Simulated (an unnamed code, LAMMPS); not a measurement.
## Zn2+ FSI- in dimethyl sulfoxide and dimethyl carbonate and a fluorinated ether (TTE) at 330 K (89 atoms) in motion

Aim: follow Zn2+ FSI- in dimethyl sulfoxide and dimethyl carbonate and a fluorinated ether (TTE) at 330 K (89 atoms) for a short time with forces from DFT, then look at structure and electrons in the last frame.

Main program and level: unnamed code; Kohn-Sham DFT, PBE+D4, PAW (set soft_2), plane waves.

### 1. Starting point

The cell holds 89 atoms: 20 F, 18 C, 17 O, 26 H, 5 S, 2 N and 1 Zn. Its edges and angles: a = 10.662 Å, b = 10.662 Å, c = 10.662 Å, α = 90.0°, β = 90.0°, γ = 90.0°. 1 dimethyl sulfoxide, 2 dimethyl carbonate, 2 a fluorinated ether (TTE), 1 Zn2+, 2 FSI- placed at random, at 1.57 g/cm³; overlaps pushed apart, then 10 ps at 550 K with divalent ions of Li, Roberts, Chakravorty and Merz (J. Chem. Theory Comput. 9, 2733 (2013)); MMFF94 bonds, angles, torsions, charges and radii (Halgren, J. Comput. Chem. 17, 490 (1996)) in harmonic and 12-6 forms; charges of ions scaled by 0.8. Snapshot after 30 ps at 330 K and fixed volume.

Limits known from the start: The network of contacts between molecules at the start is that of the classical potential that made the cell. The density was typed from a rule of thumb and may lie off the real one at this temperature. The Brillouin zone is sampled at Γ only, in a cell whose shortest periodic width is 11 Å.

### 2. How the cell was made

A classical potential makes the cell.

This step: classical MD, divalent ions of Li, Roberts, Chakravorty and Merz (J. Chem. Theory Comput. 9, 2733 (2013)); MMFF94 bonds, angles, torsions, charges and radii (Halgren, J. Comput. Chem. 17, 490 (1996)) in harmonic and 12-6 forms; charges of ions scaled by 0.8 (LAMMPS 22 Jul 2025 - Update 4).

The input, in.lmp:

```
# Zn2+ FSI- in dimethyl sulfoxide and dimethyl carbonate and a fluorinated ether (TTE)
units real
atom_style full
boundary p p p
bond_style harmonic
angle_style harmonic
dihedral_style opls
improper_style harmonic
special_bonds lj 0 0 0.5 coul 0 0 0.75
read_data data.lmp
neigh_modify delay 0 every 1 check yes one 4000
comm_modify cutoff 12.0
timestep 0.5
thermo_style custom step time temp pe press density
thermo_modify norm yes
# push overlapping molecules apart
pair_style soft 2.6
pair_coeff * * 0.0
variable a equal ramp(1,60)
fix ad all adapt 1 pair soft a * * v_a
velocity all create 550 369273 mom yes dist gaussian
fix lim all nve/limit 0.03
fix lan all langevin 550 550 50 369274 zero yes
thermo 1000
run 3000 post no
unfix ad
pair_style lj/cut/coul/long 9.0
pair_modify mix arithmetic tail yes
pair_coeff 1 1 0.0801 2.5590   # F
pair_coeff 2 2 0.0678 3.3680   # C
pair_coeff 3 3 0.0763 3.0430   # O
pair_coeff 4 4 0.0216 2.5400   # H
pair_coeff 5 5 0.0678 3.4070   # C
pair_coeff 6 6 0.0763 2.9870   # O
# [... 23 lines left out ...]
compute msd all msd com yes
thermo 7500
fix md all nvt temp 330 330 100
run 30000 post no
print "== T330: mean square displacement over the hold $(c_msd[4]:%.2f) A^2"
unfix md
uncompute msd
write_dump all custom T330.dump id type xs ys zs modify sort id
```

The run is started by

```console
> lmp -in in.lmp -log none -nocite
```

Numbers of over 12 decimals in the logs are rounded to 6 here.

What it wrote:

```text
LAMMPS (22 Jul 2025 - Update 4)
Reading data file ...
  orthogonal box = (0 0 0) to (10.66172 10.66172 10.66172)
  89 atoms
  orthogonal box = (0 0 0) to (10.66172 10.66172 10.66172)
  81 bonds
  137 angles
  110 dihedrals
  2 impropers
WARNING: Bond/angle/dihedral extent > half of periodic box length
   Step          Time           Temp          PotEng         Press         Density
         0   0              550            0.59870146    -1417.6447      1.5729989
      1000   500            532.57014      2.178266       21649.302      1.5729989
      2000   1000           494.26298      1.8442832      11094.99       1.5729989
      3000   1500           449.76973      1.8107172      22790.054      1.5729989
WARNING: Bond/angle/dihedral extent > half of periodic box length
PPPM initialization ...
  G vector (1/distance) = 0.29116892
  grid = 6 6 6
[... 31 lines left out ...]
WARNING: Bond/angle/dihedral extent > half of periodic box length
   Step          Time           Temp          PotEng         Press         Density
[... 4 lines left out ...]
WARNING: Bond/angle/dihedral extent > half of periodic box length
WARNING: Bond/angle/dihedral extent > half of periodic box length
   Step          Time           Temp          PotEng         Press         Density
[... 2 lines left out ...]
     30000   29000          335.15967     -2.9423217      2769.0303      1.5729989
     37500   36500          316.49004     -2.9101847     -2369.1899      1.5729989
     45000   44000          334.71309     -2.918925       12645.385      1.5729989
     47000   46000          331.02156     -2.7953598     -3670.5265      1.5729989
WARNING: Bond/angle/dihedral extent > half of periodic box length
== T330: mean square displacement over the hold 2.14 A^2
```

The input also reads data.lmp (atoms, bonds and types; not printed here).

### 3. Single point at the start

A single point comes first, to see the forces before anything moves.

The input, input.yaml:

```yaml
crystal:
  lattice:
    - [10.66172, 0.0, 0.0]
    - [0.0, 10.66172, 0.0]
    - [0.0, 0.0, 10.66172]
  atoms:
    - { symbol: F, position: [0.6749, 0.52983, 0.02332] }
    - { symbol: C, position: [0.55008, 0.52401, 0.0671] }
    - { symbol: F, position: [0.48367, 0.49638, 0.96056] }
    - { symbol: C, position: [0.54686, 0.40825, 0.15376] }
    - { symbol: F, position: [0.62857, 0.42702, 0.24804] }
    - { symbol: F, position: [0.58627, 0.29675, 0.0932] }
    - { symbol: O, position: [0.4311, 0.37688, 0.20827] }
    - { symbol: C, position: [0.45262, 0.33079, 0.33095] }
    - { symbol: C, position: [0.3278, 0.28357, 0.38615] }
    - { symbol: F, position: [0.24599, 0.37901, 0.38922] }
    - { symbol: F, position: [0.27893, 0.19485, 0.30529] }
    - { symbol: C, position: [0.34924, 0.21477, 0.50655] }
    - { symbol: F, position: [0.39295, 0.29068, 0.59972] }
    - { symbol: F, position: [0.23168, 0.17555, 0.55365] }
    - { symbol: H, position: [0.51299, 0.6109, 0.10804] }
    - { symbol: H, position: [0.48907, 0.39488, 0.39842] }
    - { symbol: H, position: [0.52126, 0.25754, 0.32946] }
    - { symbol: H, position: [0.41365, 0.12856, 0.49879] }
    - { symbol: F, position: [0.20498, 0.89316, 0.13098] }
    - { symbol: C, position: [0.26742, 0.8877, 0.24434] }
    - { symbol: F, position: [0.23594, 0.77968, 0.29697] }
    - { symbol: C, position: [0.40316, 0.89122, 0.22484] }
    - { symbol: F, position: [0.44737, 0.79133, 0.15479] }
    - { symbol: F, position: [0.47148, 0.88698, 0.32766] }
    - { symbol: O, position: [0.44112, 0.00433, 0.15852] }
    - { symbol: C, position: [0.57007, 0.98595, 0.10088] }
    - { symbol: C, position: [0.67531, 0.94667, 0.18754] }
    - { symbol: F, position: [0.66671, 0.01566, 0.29489] }
    - { symbol: F, position: [0.65576, 0.82742, 0.22815] }
    - { symbol: C, position: [0.80108, 0.96383, 0.1147] }
    - { symbol: F, position: [0.81135, 0.08865, 0.09389] }
    - { symbol: F, position: [0.8997, 0.93736, 0.19696] }
    - { symbol: H, position: [0.23029, 0.96094, 0.30604] }
    - { symbol: H, position: [0.59984, 0.06482, 0.04155] }
    - { symbol: H, position: [0.56046, 0.91981, 0.02397] }
    - { symbol: H, position: [0.80778, 0.89874, 0.03085] }
    - { symbol: C, position: [0.12094, 0.51082, 0.65312] }
    - { symbol: O, position: [0.10853, 0.40651, 0.73909] }
    - { symbol: C, position: [0.21358, 0.37954, 0.80184] }
    - { symbol: O, position: [0.31505, 0.43119, 0.79309] }
    - { symbol: O, position: [0.19341, 0.28104, 0.87713] }
    - { symbol: C, position: [0.30333, 0.24033, 0.94717] }
    - { symbol: H, position: [0.19898, 0.49271, 0.58774] }
    - { symbol: H, position: [0.1501, 0.58843, 0.7144] }
    - { symbol: H, position: [0.02764, 0.5117, 0.60318] }
    - { symbol: H, position: [0.28011, 0.16534, 0.01622] }
    - { symbol: H, position: [0.37858, 0.20047, 0.89322] }
    - { symbol: H, position: [0.34236, 0.31404, 0.00286] }
    - { symbol: C, position: [0.16681, 0.80584, 0.87686] }
    - { symbol: O, position: [0.0572, 0.76957, 0.94687] }
    - { symbol: C, position: [0.06562, 0.65434, 0.99239] }
    - { symbol: O, position: [0.16758, 0.59515, 0.98564] }
    - { symbol: O, position: [0.95119, 0.61962, 0.04118] }
    - { symbol: C, position: [0.96408, 0.51818, 0.12317] }
    - { symbol: H, position: [0.25177, 0.78362, 0.92841] }
    - { symbol: H, position: [0.17542, 0.9036, 0.87485] }
    - { symbol: H, position: [0.18178, 0.75712, 0.78475] }
    - { symbol: H, position: [0.87486, 0.51335, 0.17432] }
    - { symbol: H, position: [0.96093, 0.43243, 0.06877] }
    - { symbol: H, position: [0.05007, 0.51544, 0.18936] }
    - { symbol: C, position: [0.86807, 0.86616, 0.58014] }
    - { symbol: S, position: [0.99548, 0.97082, 0.60976] }
    - { symbol: C, position: [0.99428, 0.03147, 0.45373] }
    - { symbol: O, position: [0.11295, 0.89231, 0.61959] }
    - { symbol: H, position: [0.88263, 0.77546, 0.63819] }
    - { symbol: H, position: [0.85953, 0.84663, 0.48277] }
    - { symbol: H, position: [0.78087, 0.91634, 0.60781] }
    - { symbol: H, position: [0.08261, 0.09172, 0.4378] }
    - { symbol: H, position: [0.89837, 0.06991, 0.44709] }
    - { symbol: H, position: [0.00284, 0.94676, 0.39337] }
    - { symbol: "N", position: [0.53523, 0.76818, 0.57463] }
    - { symbol: S, position: [0.48543, 0.79041, 0.71171] }
    - { symbol: O, position: [0.43184, 0.67899, 0.77323] }
    - { symbol: O, position: [0.55692, 0.86378, 0.79988] }
    - { symbol: F, position: [0.3605, 0.87307, 0.69158] }
    - { symbol: S, position: [0.45992, 0.65463, 0.51993] }
    - { symbol: O, position: [0.44895, 0.54298, 0.59593] }
    - { symbol: O, position: [0.49228, 0.63225, 0.39074] }
    - { symbol: F, position: [0.31905, 0.70323, 0.51218] }
    - { symbol: "N", position: [0.77844, 0.33623, 0.77763] }
    - { symbol: S, position: [0.76348, 0.47832, 0.74081] }
    - { symbol: O, position: [0.79763, 0.50402, 0.61364] }
    - { symbol: O, position: [0.64913, 0.54247, 0.78135] }
    - { symbol: F, position: [0.87565, 0.54793, 0.81565] }
    - { symbol: S, position: [0.65138, 0.272, 0.732] }
    - { symbol: O, position: [0.63488, 0.21948, 0.60881] }
    - { symbol: O, position: [0.54193, 0.34172, 0.76574] }
    - { symbol: F, position: [0.63547, 0.14882, 0.8178] }
    - { symbol: Zn, position: [0.47398, 0.504, 0.77688] }
kpoints:
  mp_grid: { grid: [1, 1, 1] }
hamiltonian:
  xc: pbe
  dispersion: d4
scf:
  occupations: { method: fixed }
output:
  forces: true
  stress: true
```

The run is started by

```console
> dft run input.yaml --threads 4 --pin off --max-ram 8192MiB --backend cpu --events-out ev --progress --plain --runs-dir out
```

What it wrote:

```text
Engine: dft, aarch64-unknown-linux-gnu
Pseudopotentials: kind: paw
Pseudopotential: F, paw, valence charge 7, recommended cutoff 420 eV (normal), F.paw
Pseudopotential: C, paw, valence charge 4, recommended cutoff 420 eV (normal), C.paw
Pseudopotential: O, paw, valence charge 6, recommended cutoff 420 eV (normal), O.paw
Pseudopotential: H, paw, valence charge 1, recommended cutoff 420 eV (normal), H.paw
Pseudopotential: S, paw, valence charge 6, recommended cutoff 420 eV (normal), S.paw
Pseudopotential: N, paw, valence charge 5, recommended cutoff 420 eV (normal), N.paw
Pseudopotential: Zn, paw, valence charge 12, recommended cutoff 420 eV (normal), Zn.paw
[... 5 lines on functional and potentials left out ...]
Crystal: 89 atoms, lattice volume = 1211.942 Å³
Basis set: ecut = 420 eV, 23703 PW (Γ), exchange–correlation on 144×144×144 points (8 copies of the dense FFT grid, shifted against one another)
Bands: 285, of which v1, the nominal top of the filled ones, is band 196 counted from 1 (195 counted from 0)
Symmetry: 1 space group operations
Space group: P1 (ITA 1), of the structure as read, at distance tolerance 1.1e-4 Å
k-points: 1
[... 15 lines on functional and potentials left out ...]
Initial density: superposition of atomic densities (neutral atoms: chi_scale 0, normalization atom), corrected by the library's trained network
Initial wavefunctions: pseudopotential atomic-orbital guess
Functional: x = pbe(κ = 0.804, μ = 0.219515), c = pbe(β = 0.066725)
SCF iter   1: F=—  HF=-39318.687445 eV  |F-HF|=—  |Δ(HF+E_count)|=         —  Δρ=6.92e-3  dr2=1.09e0  ethr=1.77e-3  ⟨swp⟩=5.0  Hψ=965  notcnv=0  defer=86
preconditioner: auto → Resta (q_TF=auto, 2.260 Å⁻¹)  ε∞=2.5  [insulator: Δε(μ)=4.102 eV  Ē_g=16.694 eV  n_scr=250 (ndim 8)  ℏωp=20.7 eV  f_vac=0.354  ε∞_Penn≈2.5]
SCF iter   2: F=—  HF=-39318.374859 eV  |F-HF|=—  |Δ(HF+E_count)|=   3.13e-1  Δρ=3.94e-3  dr2=2.61e-1  ethr=2.78e-4  ⟨swp⟩=3.0  Hψ=457  notcnv=0  defer=87
SCF iter   3: F=—  HF=-39318.313411 eV  |F-HF|=—  |Δ(HF+E_count)|=   6.14e-2  Δρ=1.76e-3  dr2=9.58e-2  ethr=6.66e-5  ⟨swp⟩=2.0  Hψ=425  notcnv=0  defer=56
automatic band count: iteration 3 solves 254 bands in place of 285: the levels show a gap, and the empty bands left out lie too high to hold charge; the band table lists the bands solved (type scf.n_extra_bands for more)
SCF iter   4: F=—  HF=-39318.276729 eV  |F-HF|=—  |Δ(HF+E_count)|=   3.67e-2  Δρ=7.18e-4  dr2=1.07e-2  ethr=2.44e-5  ⟨swp⟩=4.0  Hψ=367  notcnv=0  defer=56
SCF iter   5: F=—  HF=-39318.273581 eV  |F-HF|=—  |Δ(HF+E_count)|=   3.15e-3  Δρ=4.74e-4  dr2=2.50e-3  ethr=2.73e-6  ⟨swp⟩=2.0  Hψ=439  notcnv=0  defer=56
SCF iter   6: F=—  HF=-39318.273089 eV  |F-HF|=—  |Δ(HF+E_count)|=   4.91e-4  Δρ=1.65e-4  dr2=3.36e-4  ethr=6.38e-7  ⟨swp⟩=2.0  Hψ=397  notcnv=0  defer=56
SCF iter   7: F=—  HF=-39318.273074 eV  |F-HF|=—  |Δ(HF+E_count)|=   1.55e-5  Δρ=6.37e-5  dr2=4.79e-5  ethr=8.56e-8  ⟨swp⟩=2.0  Hψ=379  notcnv=0  defer=52
SCF iter   8: F=—  HF=-39318.275072 eV  |F-HF|=—  |Δ(HF+E_count)|=   2.00e-3  Δρ=2.80e-5  dr2=9.23e-6  ethr=1.22e-8  ⟨swp⟩=2.0  Hψ=450  notcnv=0  defer=52
SCF iter   9: F=—  HF=-39318.275071 eV  |F-HF|=—  |Δ(HF+E_count)|=   2.80e-7  Δρ=9.11e-6  dr2=1.17e-6  ethr=2.35e-9  ⟨swp⟩=2.0  Hψ=374  notcnv=0  defer=52
SCF iter  10: F=—  HF=-39318.275072 eV  |F-HF|=—  |Δ(HF+E_count)|=   4.12e-8  Δρ=5.18e-6  dr2=3.10e-7  ethr=2.98e-10  ⟨swp⟩=3.0  Hψ=399  notcnv=0  defer=52
SCF iter  11: F=-39318.275071 eV  HF=-39318.275071 eV  |F-HF|=1.12e-8  |Δ(HF+E_count)|=   4.29e-8  Δρ=1.57e-6  dr2=3.52e-8  ethr=2.55e-11  ⟨swp⟩=5.0  Hψ=812  notcnv=0
SCF 1 converged in 11 iterations: F = -39318.275071 eV  dr2 = 3.52e-8
  greatest PAW one-centre occupation: 0.992 electrons in one spin orbital (limit 2), on the Zn atom at site 88 (counted from 0), in its partial waves of l = 2
SCF converged after 11 iterations
Free energy (F): -39318.275071 eV
Harris-Foulkes:  -39318.275071 eV  (|F-HF|=1.12e-8)
Internal energy: -39318.275071 eV  (E = F + TS)
E sigma→0 (E₀):  -39318.275071 eV
Fermi energy:    0.755266 eV
--- Per-component energies (eV) ---
  E_band       = -3754.577313
  E_kinetic    = 10066.001678
  E_local      = -49719.512312  (includes V_loc(G=0)·N_el)
  E_nonlocal   = 3661.172071
  E_hartree    = 20208.641848
  E_xc         = -4669.824166
  E_vxc        = -5633.178313  (∫ρ·V_xc dr)
  E_paw        = -13594.987548  (= ΣΔE_a)
  E_vpaw       = -2546.398670  (= ΣTr[D̂ρ^β])
  E_aug_tail   = 0.047578  (compensation charges beyond the density's cutoff)
  E_ewald      = -5264.545991
  E_disp       = -5.268230  (pairwise vdW)
  E_smearing   = -0.000000  (= −TS)
  E_closure    = 0.000000  (closes the sum)
  Σ components = -39318.275071   (vs F -39318.275071, Δ=0.00e0)
--- Forces (eV/Å), atoms counted from 1 ---
  atom   1  F     -1.33345939     0.56337919     1.30680560
  atom   2  C      1.76304582    -0.94991290    -0.75814605
  atom   3  F     -0.95297811    -0.07989982     1.66661481
  atom   4  C     -0.85218980    -2.07185590     1.32242674
  atom   5  F      1.10524820     0.68161499    -0.49428258
  atom   6  F      0.10575291     1.30686582    -0.23152611
  atom   7  O      0.60956440     1.50094985    -0.69920677
  atom   8  C     -1.27561941    -1.01985107     0.78658638
  atom   9  C      1.42098603    -0.08300424    -2.31251712
  atom  10  F     -0.59443179     0.34116242     0.63058530
  atom  11  F     -0.37083163    -0.24476282    -0.09461110
  atom  12  C     -0.69578230    -1.40570619     2.40690246
  atom  13  F     -0.04450578    -0.09342432    -0.92222279
  atom  14  F      0.82104056    -0.00315753    -0.65342077
[...]
atom  88  F      0.95838517     0.53072256     0.35302781
  atom  89  Zn    -0.79350516     0.55065336    -1.09808940
  max |Σ_I F_I| component: 6.99e-5 eV/Å
--- Stress (GPa, compression-positive) ---
        0.198067       0.469834       0.369346
        0.469834       3.153088       0.137665
        0.369347       0.137665       2.409369
  P = ⅓ Tr σ = 1.9202 GPa (19.202 kbar)
```

Wall time 8.8 s (4 threads of Arm Neoverse V2, shared host); peak memory 1.3 GiB; 32 s of CPU time.

Read from the output:

```
free energy            : -39318.2751 eV
free energy per atom   : -441.7784 eV/atom
SCF cycles             : 11
pressure               : 1.92 GPa
r.m.s. force component : 1.012 eV/Å
longest force          : 5.19 eV/Å
Fermi energy           : 0.7553 eV
```

The r.m.s. force component of 1.0 eV/Å and the pressure of 1.9 GPa set the starting point.

Neighbours are counted within 1.34 Å (H-C), 1.62 Å (F-C), 1.98 Å (F-S), 2.38 Å (F-Zn), 1.85 Å (C-C), 1.73 Å (C-O), 2.17 Å (C-S), 1.93 Å (O-S), 2.38 Å (O-Zn), 1.98 Å (S-N).

Length of the force by element and coordination:

```
element  coordination  atoms  mean length of the force (eV/Å)  spread  least  most
      C           all     18                             2.15   0.951  0.360  5.19
      C             3      2                             1.99   0.177   1.81  2.17
      C             4     16                             2.17    1.00  0.360  5.19
      F           all     20                             1.25   0.533  0.386  2.36
      F             1     19                             1.21   0.523  0.386  2.36
      F             2      1                             1.92       0   1.92  1.92
      H           all     26                             1.09   0.459  0.339  2.09
      N           all      2                             1.09  0.0036   1.09  1.10
      O           all     17                             1.45   0.724  0.209  2.95
      O             1      6                             1.31   0.894  0.209  2.95
      O             2     11                             1.52   0.597  0.522  2.71
      S           all      5                             3.07   0.977   1.25  4.06
      S             3      1                             1.25       0   1.25  1.25
      S             4      4                             3.52   0.395   3.02  4.06
     Zn           all      1                             1.46       0   1.46  1.46
```

[end of part 1 of 3]

[Logs are printed without paths, hosts, clocks, repeated set-up lines and the standing remarks that a program may print on its own settings, such as how far it seeks lower states.]

[Hosts, paths, dates, database ids (printed as entryN), source tags and the programs' standing remarks are cut or masked in the printed files.]

[The MMFF94 radii named for the starting cell were scaled by 0.96; in molecules described by MMFF94, hydrogen bound to N, O or S took a small fixed 12-6 site in their place.]
